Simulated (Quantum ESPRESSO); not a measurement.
# The valence band of TlClO3 as photoemission sees it, part 18 of 19

Wanted: projected DOS of TlClO3, weighted into photoemission and X-ray emission spectra, at several levels of theory.

Quantum ESPRESSO 7.5; DFT, PBEsol, plane waves, ultrasoft GBRV pseudopotentials, scalar-relativistic (the session's first sound run).

So far. Step 10 (With LDA: self-consistent run): At this level the gap is 4.10 eV on the k-mesh of the self-consistent run, which can miss the band edges. Step 13 (With LDA: bands): At this level the gap is 4.10 eV on the path.

## Step 18: Other settings: levels for the DOS

Level of this step: DFT, PBEsol, plane waves, ultrasoft GBRV pseudopotentials, scalar-relativistic; changed: ecutwfc = 24, diagonalization = "paro" (Quantum ESPRESSO).

The levels for the density of states are solved on the fixed potential, without another SCF cycle.

The input, nscf.in:

```
&control
  calculation = 'nscf'
  prefix = 'pes'
  outdir = './tmp'
  pseudo_dir = './pp'
  verbosity = 'high'
/
&system
  ibrav = 0
  nat = 5
  ntyp = 3
  ecutwfc = 24.0
  ecutrho = 120.0
  occupations = 'smearing'
  nbnd = 33
  smearing = 'fd'
  degauss = 0.00147
/
&electrons
  conv_thr = 3e-08
  mixing_beta = 0.5
  electron_maxstep = 120
  diagonalization = 'paro'
  diago_full_acc = .true.
/
ATOMIC_SPECIES
Tl 204.3800 tl_pbesol_v1.2.uspp.F.UPF
Cl 35.4500 cl_pbesol_v1.4.uspp.F.UPF
O 15.9990 o_pbesol_v1.2.uspp.F.UPF
CELL_PARAMETERS angstrom
 3.058187764 1.765645529 2.908599315
 -3.058187764 1.765645529 2.908599315
 0.000000000 -3.531291058 2.908599315
ATOMIC_POSITIONS crystal
Tl 0.999344000 0.999344000 0.999344000
Cl 0.511158000 0.511158000 0.511158000
O 0.444228000 0.841042000 0.444228000
O 0.444228000 0.444228000 0.841042000
O 0.841042000 0.444228000 0.444228000
K_POINTS automatic
8 8 8 0 0 0
```

On the command line:

```bash
$ OMP_NUM_THREADS=1 mpirun -n 4 pw.x -nk 4 -in nscf.in > nscf.out
```

The log of the run:

```text
[banner, memory and clock lines left out]
Program PWSCF v.7.5 starts

          URL

     Atomic positions and unit cell read from directory:
     ./tmp/pes.save/

     Message from routine setup:
     using ibrav=0 with symmetry is DISCOURAGED, use correct ibrav instead

     G-vector sticks info

     bravais-lattice index     =            0
     lattice parameter (alat)  =       8.6454  a.u.
     unit-cell volume          =     635.9155 (a.u.)^3
     number of atoms/cell      =            5
     number of atomic types    =            3
     number of electrons       =        38.00
     number of Kohn-Sham states=           33
     kinetic-energy cutoff     =      24.0000  Ry
     charge density cutoff     =     120.0000  Ry
     Exchange-correlation= SLA  PW   PSX  PSC
                           (   1   4  10   8   0   0   0)

     celldm(1)=   8.645361  celldm(2)=   0.000000  celldm(3)=   0.000000
     celldm(4)=   0.000000  celldm(5)=   0.000000  celldm(6)=   0.000000

     crystal axes: (cart. coord. in units of alat)
               a(1) = (   0.668467   0.385940   0.635769 )
               a(2) = (  -0.668467   0.385940   0.635769 )
               a(3) = (   0.000000  -0.771879   0.635769 )

     reciprocal axes: (cart. coord. in units 2 pi/alat)
               b(1) = (  0.747980  0.431847  0.524299 )
               b(2) = ( -0.747980  0.431847  0.524299 )
               b(3) = (  0.000000 -0.863693  0.524299 )

     PseudoPot. # 1 for Tl read from file:
     ./pp/tl_pbesol_v1.2.uspp.F.UPF
     Pseudo is Ultrasoft + core correction, Zval = 13.0
     Generated by new atomic code, or converted to UPF format
     Using radial grid of  899 points,  6 beta functions with:
                l(1) =   0
                l(2) =   0
                l(3) =   1
                l(4) =   1
                l(5) =   2
                l(6) =   2
     Q(r) pseudized with  6 coefficients,  rinner =    1.100   1.100   1.100
                                                       1.100   1.100

     PseudoPot. # 2 for Cl read from file:
     ./pp/cl_pbesol_v1.4.uspp.F.UPF
     Pseudo is Ultrasoft + core correction, Zval =  7.0
     Generated by new atomic code, or converted to UPF format
     Using radial grid of  909 points,  6 beta functions with:
                l(1) =   0
                l(2) =   0
                l(3) =   1
                l(4) =   1
                l(5) =   2
                l(6) =   2
     Q(r) pseudized with  8 coefficients,  rinner =    1.300   1.300   1.300
                                                       1.300   1.300

     PseudoPot. # 3 for O  read from file:
     ./pp/o_pbesol_v1.2.uspp.F.UPF
     Pseudo is Ultrasoft + core correction, Zval =  6.0
     Generated by new atomic code, or converted to UPF format
     Using radial grid of  737 points,  5 beta functions with:
                l(1) =   0
                l(2) =   0
                l(3) =   1
                l(4) =   1
                l(5) =   2
     Q(r) pseudized with  8 coefficients,  rinner =    0.900   0.900   0.900
                                                       0.900   0.900

     atomic species   valence    mass     pseudopotential
     Tl               13.00   204.38000     Tl( 1.00)
     Cl                7.00    35.45000     Cl( 1.00)
     O                 6.00    15.99900     O ( 1.00)

      6 Sym. Ops. (no inversion) found

                                    s                        frac. trans.

      isym =  1     identity

 cryst.   s( 1) = (     1          0          0      )
                  (     0          1          0      )
                  (     0          0          1      )

 cart.    s( 1) = (  1.0000000  0.0000000  0.0000000 )
                  (  0.0000000  1.0000000 -0.0000000 )
                  (  0.0000000 -0.0000000  1.0000000 )

      isym =  2     120 deg rotation - cryst. axis [0,0,1]

 cryst.   s( 2) = (     0          1          0      )
                  (     0          0          1      )
                  (     1          0          0      )

 cart.    s( 2) = ( -0.5000000 -0.8660254  0.0000000 )
                  (  0.8660254 -0.5000000  0.0000000 )
                  (  0.0000000  0.0000000  1.0000000 )

      isym =  3     120 deg rotation - cryst. axis [0,0,-1]

 cryst.   s( 3) = (     0          0          1      )
                  (     1          0          0      )
                  (     0          1          0      )

 cart.    s( 3) = ( -0.5000000  0.8660254 -0.0000000 )
                  ( -0.8660254 -0.5000000  0.0000000 )
                  ( -0.0000000 -0.0000000  1.0000000 )

      isym =  4     inv. 180 deg rotation - cart. axis [1,0,0]

 cryst.   s( 4) = (     0          1          0      )
                  (     1          0          0      )
                  (     0          0          1      )

 cart.    s( 4) = ( -1.0000000  0.0000000  0.0000000 )
                  ( -0.0000000  1.0000000 -0.0000000 )
                  ( -0.0000000 -0.0000000  1.0000000 )

      isym =  5     inv. 180 deg rotation - cryst. axis [0,1,0]

 cryst.   s( 5) = (     1          0          0      )
                  (     0          0          1      )
                  (     0          1          0      )

 cart.    s( 5) = (  0.5000000  0.8660254 -0.0000000 )
                  (  0.8660254 -0.5000000  0.0000000 )
                  (  0.0000000 -0.0000000  1.0000000 )

      isym =  6     inv. 180 deg rotation - cryst. axis [1,1,0]

 cryst.   s( 6) = (     0          0          1      )
                  (     0          1          0      )
                  (     1          0          0      )

 cart.    s( 6) = (  0.5000000 -0.8660254  0.0000000 )
                  ( -0.8660254 -0.5000000  0.0000000 )
                  ( -0.0000000  0.0000000  1.0000000 )

   Cartesian axes

     site n.     atom                  positions (alat units)
         1        Tl     tau(   1) = (   0.0000000  -0.0000000   1.9060570  )
         2        Cl     tau(   2) = (   0.0000000   0.0000000   0.9749359  )
         3        O      tau(   3) = (  -0.2652570   0.1531462   1.0995619  )
         4        O      tau(   4) = (   0.0000000  -0.3062924   1.0995619  )
         5        O      tau(   5) = (   0.2652570   0.1531462   1.0995619  )

   Crystallographic axes

     site n.     atom                  positions (cryst. coord.)
         1        Tl     tau(   1) = (  0.9993440  0.9993440  0.9993440  )
         2        Cl     tau(   2) = (  0.5111580  0.5111580  0.5111580  )
         3        O      tau(   3) = (  0.4442280  0.8410420  0.4442280  )
         4        O      tau(   4) = (  0.4442280  0.4442280  0.8410420  )
[...]
occupation numbers
     1.0000   1.0000   1.0000   1.0000   1.0000   1.0000   1.0000   1.0000
     1.0000   1.0000   1.0000   1.0000   1.0000   1.0000   1.0000   1.0000
     1.0000   1.0000   1.0000   0.0000   0.0000   0.0000   0.0000   0.0000
     0.0000   0.0000   0.0000   0.0000   0.0000   0.0000   0.0000   0.0000
     0.0000

          k = 0.0000-0.2159 0.1311 (  1258 PWs)   bands (ev):

[...]
18.7955

     occupation numbers
[...]
0.0000

          k = 0.0000-0.3239 0.1966 (  1263 PWs)   bands (ev):

[...]
18.9419

     occupation numbers
[...]
0.0000

          k = 0.0000 0.4318-0.2621 (  1278 PWs)   bands (ev):

[...]
18.8996

     occupation numbers
[...]
0.0000

          k =-0.0935-0.0540 0.1311 (  1262 PWs)   bands (ev):

[...]
18.6237

     occupation numbers
[...]
0.0000

          k =-0.0935-0.1619 0.1966 (  1264 PWs)   bands (ev):

[...]
18.5705

     occupation numbers
[...]
0.0000

          k =-0.0935-0.2699 0.2621 (  1268 PWs)   bands (ev):

[...]
18.5949

     occupation numbers
[...]
0.0000

          k =-0.0935 0.4858-0.1966 (  1270 PWs)   bands (ev):

[...]
occupation numbers
[...]
k =-0.0935 0.3779-0.1311 (  1265 PWs)   bands (ev):

[...]
occupation numbers
[...]
k =-0.0935 0.2699-0.0655 (  1257 PWs)   bands (ev):

[...]
occupation numbers
[...]
k =-0.0935 0.1619-0.0000 (  1259 PWs)   bands (ev):

[...]
occupation numbers
[...]
k =-0.1870-0.1080 0.2621 (  1268 PWs)   bands (ev):

[...]
occupation numbers
[...]
k =-0.1870-0.2159 0.3277 (  1265 PWs)   bands (ev):

[...]
occupation numbers
[...]
k =-0.1870 0.5398-0.1311 (  1262 PWs)   bands (ev):

[...]
occupation numbers
[...]
k =-0.1870 0.4318-0.0655 (  1268 PWs)   bands (ev):

[...]
occupation numbers
[...]
k =-0.1870 0.3239-0.0000 (  1263 PWs)   bands (ev):

[...]
k =-0.2805-0.1619 0.3932 (  1270 PWs)   bands (ev):

[...]
k =-0.2805 0.5938-0.0655 (  1266 PWs)   bands (ev):

[...]
k =-0.2805 0.4858-0.0000 (  1269 PWs)   bands (ev):

[...]
k = 0.3740 0.2159-0.5243 (  1266 PWs)   bands (ev):

[...]
k = 0.0000 0.0000 0.1966 (  1260 PWs)   bands (ev):

[...]
k = 0.0000-0.1080 0.2621 (  1258 PWs)   bands (ev):

[...]
k = 0.0000-0.2159 0.3277 (  1261 PWs)   bands (ev):

[...]
k = 0.0000 0.5398-0.1311 (  1270 PWs)   bands (ev):

[...]
k = 0.0000 0.4318-0.0655 (  1259 PWs)   bands (ev):

[...]
k = 0.0000 0.3239-0.0000 (  1252 PWs)   bands (ev):

[...]
k = 0.0000 0.2159 0.0655 (  1256 PWs)   bands (ev):

[...]
k =-0.0935-0.0540 0.3277 (  1257 PWs)   bands (ev):

[...]
k =-0.0935-0.1619 0.3932 (  1259 PWs)   bands (ev):

[...]
k =-0.0935 0.5938-0.0655 (  1269 PWs)   bands (ev):

[...]
k =-0.0935 0.4858-0.0000 (  1261 PWs)   bands (ev):

[...]
k =-0.0935 0.3779 0.0655 (  1262 PWs)   bands (ev):

[...]
k =-0.0935 0.2699 0.1311 (  1259 PWs)   bands (ev):

[...]
k =-0.1870-0.1080 0.4588 (  1269 PWs)   bands (ev):

[...]
k =-0.1870 0.6478-0.0000 (  1264 PWs)   bands (ev):

[...]
k =-0.1870 0.5398 0.0655 (  1264 PWs)   bands (ev):

[...]
k =-0.1870 0.4318 0.1311 (  1263 PWs)   bands (ev):

[...]
k =-0.1870 0.3239 0.1966 (  1269 PWs)   bands (ev):

[...]
k = 0.4675 0.2699-0.4588 (  1253 PWs)   bands (ev):

[...]
k = 0.4675 0.1619-0.3932 (  1265 PWs)   bands (ev):

[...]
k = 0.4675 0.0540-0.3277 (  1269 PWs)   bands (ev):

[...]
k = 0.4675-0.0540-0.2621 (  1272 PWs)   bands (ev):

[...]
k = 0.3740 0.2159-0.3277 (  1266 PWs)   bands (ev):

[...]
k = 0.3740 0.1080-0.2621 (  1261 PWs)   bands (ev):

[...]
k = 0.2805 0.1619-0.1966 (  1249 PWs)   bands (ev):

[...]
k = 0.0000 0.0000 0.3932 (  1242 PWs)   bands (ev):

[...]
k = 0.0000-0.1080 0.4588 (  1255 PWs)   bands (ev):

[...]
k = 0.0000 0.6478-0.0000 (  1264 PWs)   bands (ev):

[...]
k = 0.0000 0.5398 0.0655 (  1255 PWs)   bands (ev):

[...]
k = 0.0000 0.4318 0.1311 (  1257 PWs)   bands (ev):

[...]
k =-0.0935-0.0540 0.5243 (  1262 PWs)   bands (ev):

[...]
k =-0.0935 0.7018 0.0655 (  1262 PWs)   bands (ev):

[...]
k =-0.0935 0.5938 0.1311 (  1257 PWs)   bands (ev):

[...]
k =-0.0935 0.4858 0.1966 (  1264 PWs)   bands (ev):

[...]
k = 0.5610 0.3239-0.3932 (  1256 PWs)   bands (ev):

[...]
k = 0.5610 0.2159-0.3277 (  1266 PWs)   bands (ev):

[...]
k = 0.5610 0.1080-0.2621 (  1262 PWs)   bands (ev):

[...]
occupation numbers
[...]
k = 0.4675 0.2699-0.2621 (  1264 PWs)   bands (ev):

[...]
occupation numbers
[...]
k = 0.0000 0.0000 0.5898 (  1238 PWs)   bands (ev):

[...]
occupation numbers
[...]
k = 0.0000 0.7557 0.1311 (  1257 PWs)   bands (ev):

[...]
occupation numbers
[...]
k = 0.0000 0.6478 0.1966 (  1257 PWs)   bands (ev):

[...]
18.9881

     occupation numbers
[...]
0.0000

          k = 0.6545 0.3779-0.3277 (  1248 PWs)   bands (ev):

[...]
19.8791

     occupation numbers
[...]
0.0000

          k = 0.6545 0.2699-0.2621 (  1254 PWs)   bands (ev):

[...]
19.2261

     occupation numbers
[...]
0.0000

          k = 0.0000 0.0000-0.7864 (  1238 PWs)   bands (ev):

   -20.8715 -15.9300 -15.9300  -8.0995  -5.8317  -5.8317  -5.8059  -5.7949
    -5.7949  -3.5760  -3.2354  -3.2354   0.0699   0.0699   0.5320   1.9302
     1.9302   2.8178   3.0553   7.3497   7.7007   7.7007   9.6171   9.6171
    10.0420  13.9634  15.2149  15.6391  15.6391  18.1273  18.1273  19.1024
    20.4084

     occupation numbers
     1.0000   1.0000   1.0000   1.0000   1.0000   1.0000   1.0000   1.0000
     1.0000   1.0000   1.0000   1.0000   1.0000   1.0000   1.0000   1.0000
     1.0000   1.0000   1.0000   0.0000   0.0000   0.0000   0.0000   0.0000
     0.0000   0.0000   0.0000   0.0000   0.0000   0.0000   0.0000   0.0000
     0.0000

     the Fermi energy is     4.9539 ev
     (compare with:     4.9537 eV, computed in scf)

     XML data file, pseudopotentials, collected wavefunctions

                                        0.00s GPU  (    1280 calls)
```

Elapsed: 12 s, on 4 MPI ranks of Arm Neoverse V2, shared host.

The run finished with changed settings (ecutwfc = 24 and diagonalization = "paro"); it serves as a test.

(Continued in part 19 of 19.)

[Logs are printed without paths, hosts, clocks, repeated set-up lines and the standing remarks that a program may print on its own settings, such as how far it seeks lower states.]

[Hosts, paths, dates, database ids (printed as entryN), source tags and the programs' standing remarks are cut or masked in the printed files.]

[Maps of the electrostatic potential energy from the unnamed code leave out the sawtooth potential of an applied field or a dipole correction, so their vacuum need not be flat; work functions include it.]

[Peak lists hold at most the 14 tallest peaks of each spectrum; further lines can be left out.]
